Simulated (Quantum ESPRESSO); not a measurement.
## GaN (F-43m): zone-centre phonons

The structure is cubic, space group F-43m (No. 216). Conventional cell: a = 4.455 Å, b = 4.455 Å, c = 4.455 Å, α = 90.00°, β = 90.00°, γ = 90.00°. Nearest to Ga lie 4 N at 1.93 Å. Nearest to N lie 4 Ga at 1.93 Å. Farther neighbours and most contacts between anions are not listed.

```xyz
2
Lattice="-2.2276 0.0000 2.2276 0.0000 2.2276 2.2276 -2.2276 2.2276 0.0000" Properties=species:S:1:pos:R:3 pbc="T T T"
Ga    0.0000    0.0000    0.0000
N    -3.3414    3.3414    3.3414
```

| Item | Value |
| --- | --- |
| method | DFT LDA, scalar-relativistic, plane waves, JTH PAW pseudopotentials |
| program | Quantum ESPRESSO 7.5 |
| settings of one run | cutoff 60 Ry, 12×12×12 k-mesh, fixed occupations, response threshold 1.00e-18, field response on, q point (0, 0, 0) |
| notes | These are harmonic frequencies at zero temperature: anharmonic shifts and linewidths and thermal expansion are left out. The structure comes from a database and need not be the phase that is stable at ambient conditions. |
| space group after relaxation | F-43m |
| volume per atom | 11.1 Å³ |
| gap on the k-mesh | 1.95 eV |
| highest optical zone-centre mode (no LO-TO term) | 553.4 cm⁻¹ |
| highest mode moved by the LO-TO term | 732.4 cm⁻¹ |
| mean high-frequency dielectric constant | 5.75 |
| largest Born charge in size (third of the trace) | 2.63 e |
| mean static dielectric constant | 10.1 |
| imaginary optical modes at the zone centre (no q mesh in this session) | none |

At the LDA level the optical modes of GaN (F-43m) at the zone centre (no LO-TO term) lie at 553 cm⁻¹. Along the directions run, the highest mode that the macroscopic field moves lies at 732 cm⁻¹.

Wall times in the study that this comes from, which may hold more runs than are used here (LDA, GaN, 2 atoms), on shared hosts:

| program | run | k-mesh | cutoff | hardware | runs | wall time |
| --- | --- | --- | --- | --- | --- | --- |
| Quantum ESPRESSO's pw.x | SCF | 8×8×8 | 60 Ry | 4 MPI ranks of AMD EPYC 9R14 (Zen 4) | 1 | 3.3 s |
| Quantum ESPRESSO's pw.x | cell relaxation | 10×10×10 | 72 Ry | 4 MPI ranks of AMD EPYC 9R14 (Zen 4) | 1 | 20 s |
| Quantum ESPRESSO's pw.x | SCF | 12×12×12 | 60 Ry | 4 MPI ranks of AMD EPYC 9R14 (Zen 4) | 5 | 4.5 to 5.1 s each |
| Quantum ESPRESSO's ph.x | phonons by linear response | 12×12×12 | 60 Ry | 4 MPI ranks of AMD EPYC 9R14 (Zen 4) | 5 | 54 to 57 s each |
| Quantum ESPRESSO's dynmat.x | zone-centre modes, IR and Raman | 12×12×12 | 60 Ry | 1 thread of AMD EPYC 9R14 (Zen 4) | 2 | 0.62 s each |

Each time is that of one step. Some steps read the files of earlier runs, which need not all be listed here.

[Host names and launcher messages were left out of these logs when they were recorded.]

[Logs are printed without paths, hosts, clocks, repeated set-up lines and the standing remarks that a program may print on its own settings, such as how far it seeks lower states.]

[Hosts, paths, dates, database ids (printed as entryN), source tags and the programs' standing remarks are cut or masked in the printed files.]
